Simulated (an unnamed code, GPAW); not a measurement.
# Polarisability and absorbance of two-dimensional SnS

A sheet has no bulk dielectric constant, so the results for SnS are given per area. The cell is first relaxed with the unnamed code.

Program: GPAW 26.7.0. Level of theory: DFT, PBE, plane-wave PAW (GPAW data sets), scalar-relativistic, RPA, optical limit. Results are calculated unless marked as measured.

## Step 1: The starting structure

The cell holds 4 atoms: 2 Sn and 2 S. Cell: a = 4.334 Å, b = 3.987 Å, c = 29.651 Å, α = 90.0°, β = 90.0°, γ = 90.0°. It derives from SnS. One layer cut from layered SnS. Vacuum lies along c. The height across the vacuum is the one that the program set for its solve, not the one typed.

## Step 2: Relaxation

Spectra hang on bond lengths, so the cell is first brought to its minimum.

This step: DFT, PBE, plane-wave PAW, default files, scalar-relativistic, relaxation (unnamed code).

Input file input.yaml:

```yaml
crystal:
  lattice:
    - [4.334, 0.0, 0.0]
    - [0.0, 3.987, 0.0]
    - [0.0, 0.0, 18.92544]
  atoms:
    - { symbol: Sn, position: [0.0, 0.0, 0.57728856] }
    - { symbol: Sn, position: [0.5, 0.5, 0.42271144] }
    - { symbol: S, position: [0.0991, 0.0, 0.44034696] }
    - { symbol: S, position: [0.5991, 0.5, 0.55965304] }
  periodic: [true, true, false]
kpoints:
  mp_grid: { grid: [5, 6, 1] }
scf:
  occupations: { method: fermi_dirac, width: 0.05 }
hamiltonian:
  xc: pbe
output:
  forces: true
  stress: true
relax:
  f_tol: 0.02
  max_steps: 50
  cell: {}
```

The run is started by

```sh
$ dft run input.yaml --threads 1 --pin off --max-ram 4096MiB --backend cpu --events-out ev --progress --plain --runs-dir out
```

Numbers of over 12 decimals in the logs are rounded to 6 here.

The program printed:

```text
Warning: crystal.periodic: the lattice vector that does not repeat stood 0.000° off the slab's normal, 18.925 Å along it as the deck builds it. The run solves the slab on a vector along the normal, 29.651 Å long, with every atom where it was (on the deck's vector they left 16.00 Å outside them, and the widest stretch free of ions among them is 2.26 Å). A fractional position that the run reports is one of the run's ce [...]
crystal.periodic: the lattice vector that does not repeat stood 0.000° off the slab's normal, 18.925 Å along it as the deck builds it. The run solves the slab on a vector along the normal, 29.651 Å long, with every atom where it was (on the deck's vector they left 16.00 Å outside them, and the widest stretch free of ions among them is 2.26 Å). A fractional position that the run reports is one of the run's cell, which [...]
Engine: dft, aarch64-unknown-linux-gnu
Pseudopotentials: kind: paw
Pseudopotential: Sn, paw, valence charge 14, recommended cutoff 420 eV (normal), Sn.paw
Pseudopotential: S, paw, valence charge 6, recommended cutoff 420 eV (normal), S.paw
Functional definition: PBE
  parameter kappa = 0.804
  parameter beta = 0.066725
  exchange = pbe_x(kappa = kappa, mu = beta*pi^2/3)
  correlation = pbe_c(beta = beta)
Crystal: 4 atoms, lattice volume = 512.357 Å³
Basis set: ecut = 420 eV, 10029 PW (Γ), exchange–correlation on 60×54×400 points (8 copies of the dense FFT grid, shifted against one another)
Bands: 24, of which v1, the nominal top of the filled ones, is band 20 counted from 1 (19 counted from 0)
Symmetry: 4 space group operations
Space group: Pmn21 (ITA 31), of the structure as read, at distance tolerance 8.0e-5 Å
k-points: 12 of 30 (time reversal used)
Non-local potential: Sn, projectors of the file, l = 0: 2, l = 1: 2, l = 2: 2, l = 3: 2
Non-local potential: S, projectors of the file, l = 0: 2, l = 1: 2, l = 2: 2
PAW form: soft (Blöchl's): semilocal exchange-correlation on the pseudo side does not see the compensation charge
PAW one-centre angular grid: Sn, 590 points (default); XC on 64 Gauss nodes
PAW one-centre angular grid: S, 110 points (default); XC on 64 Gauss nodes
Initial density: superposition of atomic densities (neutral atoms: chi_scale 0, normalization atom), corrected by the library's trained network
Initial wavefunctions: pseudopotential atomic-orbital guess
Functional: x = pbe(κ = 0.804, μ = 0.219515), c = pbe(β = 0.066725)
SCF iter   1: F=—  HF=-13854.174325 eV  |F-HF|=—  |Δ(HF+E_count)|=         —  Δρ=9.45e-4  dr2=9.87e-3  ethr=1.77e-3  ⟨swp⟩=11.7  Hψ=2011  notcnv=0
preconditioner: auto → Resta (q_TF=auto, 1.784 Å⁻¹)  ε∞=1.4  [insulator: Δε(μ)=1.516 eV  Ē_g=16.040 eV  σ=0.050 eV  W_gap=1.00  n_scr=48 (ndim 8)  ℏωp=10.4 eV  f_vac=0.757  D(μ)=0.00/eV (n_scr^D=0)  ε∞_Penn≈1.4  vacuum switching on, ρ_ref=1.9e-2 e/Å³]
SCF iter   2: F=—  HF=-13854.172317 eV  |F-HF|=—  |Δ(HF+E_count)|=   2.01e-3  Δρ=4.98e-4  dr2=3.06e-3  ethr=2.47e-5  ⟨swp⟩=3.0  Hψ=750  notcnv=0
SCF iter   3: F=—  HF=-13854.171826 eV  |F-HF|=—  |Δ(HF+E_count)|=   4.91e-4  Δρ=2.33e-4  dr2=3.06e-4  ethr=7.66e-6  ⟨swp⟩=3.7  Hψ=655  notcnv=0
SCF iter   4: F=—  HF=-13854.172016 eV  |F-HF|=—  |Δ(HF+E_count)|=   1.91e-4  Δρ=7.34e-5  dr2=3.15e-5  ethr=7.66e-7  ⟨swp⟩=2.5  Hψ=609  notcnv=0
SCF iter   5: F=—  HF=-13854.172091 eV  |F-HF|=—  |Δ(HF+E_count)|=   7.46e-5  Δρ=2.50e-5  dr2=3.75e-6  ethr=7.87e-8  ⟨swp⟩=3.2  Hψ=601  notcnv=0
SCF iter   6: F=—  HF=-13854.172094 eV  |F-HF|=—  |Δ(HF+E_count)|=   2.55e-6  Δρ=7.71e-6  dr2=3.77e-7  ethr=9.38e-9  ⟨swp⟩=3.7  Hψ=642  notcnv=0
SCF iter   7: F=-13854.172094 eV  HF=-13854.172094 eV  |F-HF|=1.32e-8  |Δ(HF+E_count)|=   7.93e-8  Δρ=1.68e-6  dr2=1.88e-8  ethr=2.50e-10  ⟨swp⟩=7.3  Hψ=1416  notcnv=0
SCF 1 converged in 7 iterations: F = -13854.172094 eV  dr2 = 1.88e-8
  greatest PAW one-centre occupation: 0.992 electrons in one spin orbital (limit 2), on the Sn atom at site 1 (counted from 0), in its partial waves of l = 2
relax step   1: F+E_penalty+E_count = -13854.17209360 eV  Δ(F+E_penalty+E_count) = +0.000e0 eV  max|allowed force component| = 1.870e-1 eV/Å  Δτ_max = 0.0000 Å  P = +1.117 N/m  Ω = 512.357 Å³  fix = [c, alpha, beta]  reactions: c +0.000 N/m  (7 SCF iters, dr2 threshold 1.00e-7 eV, accepted)
Crystal: 4 atoms, lattice volume = 521.580 Å³
Basis set: ecut = 420 eV, 10189 PW (Γ), exchange–correlation on 60×54×400 points (8 copies of the dense FFT grid, shifted against one another)
Initial density: handed on by an earlier stage of this run
Initial wavefunctions: those handed on with the density
iter 1 solved again at ethr=1.60e-5 eV; its pass at ethr=3.10e-3 eV (dr2=6.41e-3 eV) is discarded
SCF iter   1: F=—  HF=-13854.192282 eV  |F-HF|=—  |Δ(HF+E_count)|=         —  Δρ=9.29e-4  dr2=6.49e-3  ethr=1.60e-5  ⟨swp⟩=2.4  Hψ=2296  notcnv=0
preconditioner: auto → Resta (q_TF=auto, 1.778 Å⁻¹)  ε∞=1.4  [insulator: Δε(μ)=1.687 eV  Ē_g=15.969 eV  σ=0.050 eV  W_gap=1.00  n_scr=52 (ndim 8)  ℏωp=10.3 eV  f_vac=0.759  D(μ)=0.00/eV (n_scr^D=0)  ε∞_Penn≈1.4  vacuum switching on, ρ_ref=1.8e-2 e/Å³]
SCF iter   2: F=—  HF=-13854.190733 eV  |F-HF|=—  |Δ(HF+E_count)|=   1.55e-3  Δρ=4.33e-4  dr2=1.03e-3  ethr=1.60e-5  ⟨swp⟩=2.3  Hψ=455  notcnv=0
SCF iter   3: F=—  HF=-13854.190637 eV  |F-HF|=—  |Δ(HF+E_count)|=   9.55e-5  Δρ=1.82e-4  dr2=2.76e-4  ethr=2.57e-6  ⟨swp⟩=3.0  Hψ=556  notcnv=0
SCF iter   4: F=—  HF=-13854.190616 eV  |F-HF|=—  |Δ(HF+E_count)|=   2.13e-5  Δρ=5.41e-5  dr2=1.43e-5  ethr=6.90e-7  ⟨swp⟩=3.6  Hψ=607  notcnv=0
SCF iter   5: F=—  HF=-13854.190618 eV  |F-HF|=—  |Δ(HF+E_count)|=   1.66e-6  Δρ=1.24e-5  dr2=9.17e-7  ethr=3.57e-8  ⟨swp⟩=3.6  Hψ=658  notcnv=0
SCF iter   6: F=-13854.190618 eV  HF=-13854.190618 eV  |F-HF|=3.61e-8  |Δ(HF+E_count)|=   1.25e-7  Δρ=4.17e-6  dr2=9.20e-8  ethr=1.00e-9  ⟨swp⟩=7.2  Hψ=1324  notcnv=0
SCF 2 converged in 6 iterations: F = -13854.190618 eV  dr2 = 9.20e-8
relax step   2: F+E_penalty+E_count = -13854.19061779 eV  Δ(F+E_penalty+E_count) = -1.852e-2 eV  max|allowed force component| = 8.639e-2 eV/Å  Δτ_max = 0.0285 Å  P = +0.058 N/m  Ω = 521.580 Å³  energy of the carried Pulay correction = -3.215e-4 eV  fix = [c, alpha, beta]  reactions: c +0.000 N/m  (6 SCF iters, dr2 threshold 4.00e-7 eV, accepted)
Crystal: 4 atoms, lattice volume = 523.792 Å³
Basis set: ecut = 420 eV, 10221 PW (Γ), exchange–correlation on 60×54×400 points (8 copies of the dense FFT grid, shifted against one another)
iter 1 solved again at ethr=3.60e-6 eV; its pass at ethr=3.10e-3 eV (dr2=1.44e-3 eV) is discarded
SCF iter   1: F=—  HF=-13854.193722 eV  |F-HF|=—  |Δ(HF+E_count)|=         —  Δρ=4.84e-4  dr2=1.52e-3  ethr=3.60e-6  ⟨swp⟩=3.2  Hψ=2180  notcnv=0
preconditioner: auto → Resta (q_TF=auto, 1.777 Å⁻¹)  ε∞=1.8  [insulator: Δε(μ)=1.730 eV  Ē_g=8.005 eV  σ=0.050 eV  W_gap=1.00  n_scr=52 (ndim 8)  ℏωp=7.3 eV  f_vac=0.760  D(μ)=0.00/eV (n_scr^D=0)  ε∞_Penn≈1.8  vacuum switching on, ρ_ref=4.6e-3 e/Å³]
SCF iter   2: F=—  HF=-13854.193455 eV  |F-HF|=—  |Δ(HF+E_count)|=   2.67e-4  Δρ=2.92e-4  dr2=2.75e-4  ethr=3.60e-6  ⟨swp⟩=3.2  Hψ=582  notcnv=0
SCF iter   3: F=—  HF=-13854.193449 eV  |F-HF|=—  |Δ(HF+E_count)|=   6.06e-6  Δρ=1.22e-4  dr2=5.89e-5  ethr=6.86e-7  ⟨swp⟩=3.3  Hψ=574  notcnv=0
SCF iter   4: F=—  HF=-13854.193450 eV  |F-HF|=—  |Δ(HF+E_count)|=   4.62e-7  Δρ=1.39e-5  dr2=1.35e-6  ethr=1.47e-7  ⟨swp⟩=2.8  Hψ=439  notcnv=0
SCF iter   5: F=-13854.193450 eV  HF=-13854.193450 eV  |F-HF|=1.24e-8  |Δ(HF+E_count)|=   2.54e-7  Δρ=4.68e-6  dr2=1.11e-7  ethr=1.00e-9  ⟨swp⟩=7.1  Hψ=1438  notcnv=0
SCF 3 converged in 5 iterations: F = -13854.193450 eV  dr2 = 1.11e-7
relax step   3: F+E_penalty+E_count = -13854.19344977 eV  Δ(F+E_penalty+E_count) = -2.832e-3 eV  max|allowed force component| = 3.119e-2 eV/Å  Δτ_max = 0.0250 Å  P = +0.067 N/m  Ω = 523.792 Å³  energy of the carried Pulay correction = -3.977e-4 eV  fix = [c, alpha, beta]  reactions: c +0.000 N/m  (5 SCF iters, dr2 threshold 4.00e-7 eV, accepted)
[...]
relax step   4: F+E_penalty+E_count = -13854.19418709 eV  Δ(F+E_penalty+E_count) = -7.373e-4 eV  max|allowed force component| = 8.873e-3 eV/Å  Δτ_max = 0.0142 Å  P = +0.007 N/m  Ω = 525.234 Å³  energy of the carried Pulay correction = -4.473e-4 eV  fix = [c, alpha, beta]  reactions: c +0.000 N/m  (5 SCF iters, dr2 threshold 6.08e-8 eV, accepted)
[...]
relax step   5: F+E_penalty+E_count = -13854.19437873 eV  Δ(F+E_penalty+E_count) = -1.916e-4 eV  max|allowed force component| = 4.410e-3 eV/Å  Δτ_max = 0.0049 Å  P = -0.017 N/m  Ω = 525.352 Å³  energy of the carried Pulay correction = -4.513e-4 eV  fix = [c, alpha, beta]  reactions: c +0.000 N/m  (6 SCF iters, dr2 threshold 6.65e-9 eV, accepted)
[...]
relax step   6: F+E_penalty+E_count = -13854.19486067 eV  Δ(F+E_penalty+E_count) = -4.819e-4 eV  max|allowed force component| = 7.976e-4 eV/Å  Δτ_max = 0.0068 Å  P = -0.009 N/m  Ω = 523.644 Å³  energy of the carried Pulay correction = -3.926e-4 eV  fix = [c, alpha, beta]  reactions: c +0.000 N/m  (6 SCF iters, dr2 threshold 6.12e-9 eV, accepted)
Basis set: ecut = 420 eV, 10197 PW (Γ), exchange–correlation on 60×60×400 points (8 copies of the dense FFT grid, shifted against one another)
Initial wavefunctions: pseudopotential atomic-orbital guess (no wavefunctions were taken with the density)
iter 1 solved again at ethr=7.52e-7 eV; its pass at ethr=3.10e-3 eV (dr2=3.01e-4 eV) is discarded
SCF iter   1: F=—  HF=-13854.195214 eV  |F-HF|=—  |Δ(HF+E_count)|=         —  Δρ=1.07e-5  dr2=1.05e-7  ethr=7.52e-7  ⟨swp⟩=5.2  Hψ=2949  notcnv=0
eigensolver tolerance schedule: the retry pair's looser diagonalisation over-reported the residual by 2850.82 of it (diagonalisation noise at 2.24 of the residual, at the tolerance the schedule requests for it); recorded, not acted on — ethr = c·dr2/N_el stays at c = 1.0e-1
preconditioner: auto → Resta (q_TF=auto, 1.777 Å⁻¹)  ε∞=1.8  [insulator: Δε(μ)=1.655 eV  Ē_g=8.005 eV  σ=0.050 eV  W_gap=1.00  n_scr=52 (ndim 8)  ℏωp=7.3 eV  f_vac=0.760  D(μ)=0.00/eV (n_scr^D=0)  ε∞_Penn≈1.8  vacuum switching on, ρ_ref=4.6e-3 e/Å³]
SCF iter   2: F=—  HF=-13854.195259 eV  |F-HF|=—  |Δ(HF+E_count)|=   4.50e-5  Δρ=4.75e-6  dr2=2.79e-8  ethr=2.64e-10  ⟨swp⟩=5.2  Hψ=1017  notcnv=0
SCF iter   3: F=—  HF=-13854.195260 eV  |F-HF|=—  |Δ(HF+E_count)|=   1.25e-6  Δρ=2.11e-6  dr2=4.34e-9  ethr=6.97e-11  ⟨swp⟩=2.8  Hψ=511  notcnv=0
SCF iter   4: F=—  HF=-13854.195261 eV  |F-HF|=—  |Δ(HF+E_count)|=   5.28e-7  Δρ=3.36e-7  dr2=8.48e-10  ethr=1.09e-11  ⟨swp⟩=3.1  Hψ=630  notcnv=0
SCF iter   5: F=—  HF=-13854.195261 eV  |F-HF|=—  |Δ(HF+E_count)|=   1.49e-8  Δρ=7.60e-8  dr2=5.11e-11  ethr=2.12e-12  ⟨swp⟩=2.9  Hψ=590  notcnv=0
SCF iter   6: F=-13854.195261 eV  HF=-13854.195261 eV  |F-HF|=4.51e-10  |Δ(HF+E_count)|=  6.18e-11  Δρ=2.24e-8  dr2=3.38e-12  ethr=1.00e-12  ⟨swp⟩=9.1  Hψ=1874  notcnv=0
SCF 7 converged in 6 iterations: F = -13854.195261 eV  dr2 = 3.38e-12
relax step   7: F+E_penalty+E_count = -13854.19526090 eV  Δ(F+E_penalty+E_count) = -4.002e-4 eV  max|allowed force component| = 9.492e-4 eV/Å  Δτ_max = 0.0000 Å  P = -0.009 N/m  Ω = 523.644 Å³  fix = [c, alpha, beta]  reactions: c +0.000 N/m  stress off target by 3.38e-2 N/m on what of the cell is left free  SCF on the basis re-selected at this cell (its energy is not comparable with the rows above)  (6 SCF iters)
basis re-selected at this cell: Δ(F+E_penalty+E_count) = -4.002e-4 eV, ΔP = -0.000 N/m vs the last step (what re-selecting the basis moved, of the pressure what is left beyond the Pulay correction that the steps carried, after the strain that the cell walked since its last selection, with what the two solves' SCF thresholds leave and, on support functions, any second-order correction that the steps lacked; it is no measure of the basis error at this ecutwfc). The dense FFT grid was sized anew with the basis: this SCF ran on 30×30×200 points, the steps before it on 30×27×200, so part of this shift can come from that change (see relax.cell in the input reference). [rest of the remark cut]
SCF converged after 6 iterations
Free energy (F): -13854.195261 eV
Harris-Foulkes:  -13854.195261 eV  (|F-HF|=4.51e-10)
Internal energy: -13854.195261 eV  (E = F + TS)
E sigma→0 (E₀):  -13854.195261 eV
Entropy (-TS):   -0.000000 eV (-0.000 meV/atom)
Fermi energy:    -3.846660 eV
--- Per-component energies (eV) ---
  E_band       = -703.585641
  E_kinetic    = 582.043925
  E_local      = -49505.533442  (includes V_loc(G=0)·N_el)
  E_nonlocal   = -8.472630
  E_hartree    = 24652.529154
  E_xc         = -959.435507
  E_vxc        = -366.105593  (∫ρ·V_xc dr)
  E_paw        = -9467.189626  (= ΣΔE_a)
  E_vpaw       = -710.576244  (= ΣTr[D̂ρ^β])
  E_aug_tail   = 0.000002  (compensation charges beyond the density's cutoff)
  E_ewald      = 20851.862862
  E_smearing   = -0.000000  (= −TS)
  E_closure    = 0.000000  (closes the sum)
  Σ components = -13854.195261   (vs F -13854.195261, Δ=0.00e0)
--- Forces (eV/Å), atoms counted from 1 ---
  atom   1  Sn     0.00008037    -0.00000000    -0.00094921
  atom   2  Sn     0.00008037    -0.00000000     0.00094921
  atom   3  S     -0.00008057     0.00000000     0.00007321
  atom   4  S     -0.00008057     0.00000000    -0.00007321
  max |Σ_I F_I| component: 3.96e-7 eV/Å
--- 2D stress c σ (N/m, compression-positive) ---
       -0.033804       0.000000       0.000000
        0.000000       0.015046       0.000000
        0.000000       0.000000       0.000000
  P = ½ c Tr σ = -0.0094 N/m
--- Relaxed structure (6 steps of the walk, 6 accepted, 1 SCFs on fresh bases) ---
  F+E_penalty+E_count = -13854.19526090 eV   max|allowed force component| = 9.492e-4 eV/Å   (the final SCF, on the basis selected at the relaxed cell)
  cell:  # Å, volume = 523.6438 Å³
    - [4.347715, 0.0, 0.0]
    - [0.0, 4.061976, 0.0]
    - [0.0, 0.0, 29.650880]
  atoms:
    - { symbol: Sn, position: [0.00636829, 0.0, 0.367400] }
    - { symbol: Sn, position: [0.506368, 0.5, 0.270876] }
    - { symbol: S, position: [0.092732, 0.0, 0.280854] }
    - { symbol: S, position: [0.592732, 0.5, 0.357422] }
```

It took 65 s on 1 thread of Arm Neoverse V2, shared host; peak memory 0.55 GiB.

With the open boundary the program solves in a cell lengthened to 29.7 Å along the normal; volumes below are of that cell.

Step by step:

| step | energy less that of the first step (eV) | largest force component (eV/Å) | volume (Å³) |
| --- | --- | --- | --- |
| 1 | 0.0000 | 0.1870 | 512.36 |
| 2 | -0.0185 | 0.0864 | 521.58 |
| 3 | -0.0214 | 0.0312 | 523.79 |
| 4 | -0.0221 | 0.0089 | 525.23 |
| 5 | -0.0223 | 0.0044 | 525.35 |
| 6 | -0.0228 | 0.0008 | 523.64 |
| 7* | -0.0232 | 0.0009 | 523.64 |

Relaxation steps marked * repeat the geometry before them on a plane-wave basis chosen anew for their cell, so energy and pressure can jump there.

Forces are held to the 4 operations that the run works with; a distortion that breaks them can't arise in this run.

| cell as run | before | after | change |
| --- | --- | --- | --- |
| a (Å) | 4.334 | 4.348 | +0.3 % |
| b (Å) | 3.987 | 4.062 | +1.9 % |

The atoms that moved most (Å, along periodic axes as changes of fractional coordinates times the final cell, across vacuum about the mean position):

```csv
atom,dx,dy,dz,length
Sn1,0.028,0.000,-0.032,0.042
Sn2,0.028,0.000,0.032,0.042
S4,-0.028,0.000,0.006,0.028
S3,-0.028,0.000,-0.006,0.028
```

The relaxed structure:

```cif
data_structure
_symmetry_space_group_name_H-M 'P 1'
_symmetry_Int_Tables_number 1
_cell_length_a 4.3477
_cell_length_b 4.0620
_cell_length_c 29.6509
_cell_angle_alpha 90.000
_cell_angle_beta 90.000
_cell_angle_gamma 90.000
_cell_volume 523.64
loop_
_atom_site_label
_atom_site_type_symbol
_atom_site_fract_x
_atom_site_fract_y
_atom_site_fract_z
_atom_site_occupancy
Sn1 Sn 0.00637 0.00000 0.36740 1
Sn2 Sn 0.50637 0.50000 0.27088 1
S3 S 0.09273 0.00000 0.28085 1
S4 S 0.59273 0.50000 0.35742 1
```

The relaxation ends with a largest force component of 9.5e-4 eV/Å.

(Continued in part 2 of 2.)

[Machine, clock and banner lines and Python warnings are left out of the logs.]

[Logs are printed without paths, hosts, clocks, repeated set-up lines and the standing remarks that a program may print on its own settings, such as how far it seeks lower states.]

[Hosts, paths, dates, database ids (printed as entryN), source tags and the programs' standing remarks are cut or masked in the printed files.]
